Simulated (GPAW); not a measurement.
CdTe (F-43m), treated twice.

The database entry behind the starting cell differs from later determinations by our own check (an axis about 1.1 % short against later determinations), so it need not match the best structure at ambient conditions.

Symmetry: F-43m, No. 216, cubic system. Conventional cell: a = 6.410 Å, b = 6.410 Å, c = 6.410 Å, α = 90.00°, β = 90.00°, γ = 90.00°. Nearest to Cd lie 4 Te at 2.78 Å. Nearest to Te lie 4 Cd at 2.78 Å. Farther neighbours and most contacts between anions are not listed.

```
Cd Te
1.0
     0.00000    3.20500    3.20500
     3.20500    0.00000    3.20500
     3.20500    3.20500    0.00000
Cd Te
1 1
Cartesian
  0.0000 0.0000 0.0000
  1.6025 1.6025 1.6025
```

The cell and positions come from the Crystallography Open Database and are kept as given unless a step says otherwise. Spin-orbit coupling is left out unless a run names it.

The first (GPAW, G0W0 on LDA, PAW, 4×4×4 mesh, 274 bands, screening to 150 eV, Godby-Needs plasmon pole) moved the gap on the mesh from 0.61 eV to 1.54 eV.

Q: What gap does the second give (GPAW, G0W0 with rALDA vertex on LDA, PAW, 4×4×4 mesh, 127 bands, screening to 90 eV, Godby-Needs plasmon pole)?

1.56 eV, that is +0.01 eV from the first. 

These stock PAW sets were not made for GW; the filled d or f shell of Te lies in the frozen core, which bears on start and correction.

In the G0W0 with rALDA vertex run levels were corrected at 1 k point alone, so a gap called «on the mesh» is the least over those, and an edge elsewhere would be missed.

Measured cost of this study's runs, whether or not they are used above (GPAW, LDA, CdTe, 2 atoms, k-mesh 4×4×4, cutoff 450 eV), all on 4 MPI ranks of Intel Xeon Platinum 8488C (Sapphire Rapids), shared host:

| run | bands | screening cutoff | frequencies | wall time |
| --- | --- | --- | --- | --- |
| states at fixed density | 284 | – | – | 9.3 s |
| GW | 274 | 150 eV | plasmon pole | 15 min |
| GW | 127 | 90 eV | plasmon pole | 2 min |

Each time is that of one step. Some steps read the files of earlier runs, which need not all be listed here.

[Paths, hosts, dates, memory and timing lines, banners, echoed tables and standing remarks are left out of the program output.]

[Logs are printed without paths, hosts, clocks, repeated set-up lines and the standing remarks that a program may print on its own settings, such as how far it seeks lower states.]

[Runs of the session that timed out or met a known fault of the program may be left out.]

[Hosts, paths, dates, database ids (printed as entryN), source tags and the programs' standing remarks are cut or masked in the printed files.]
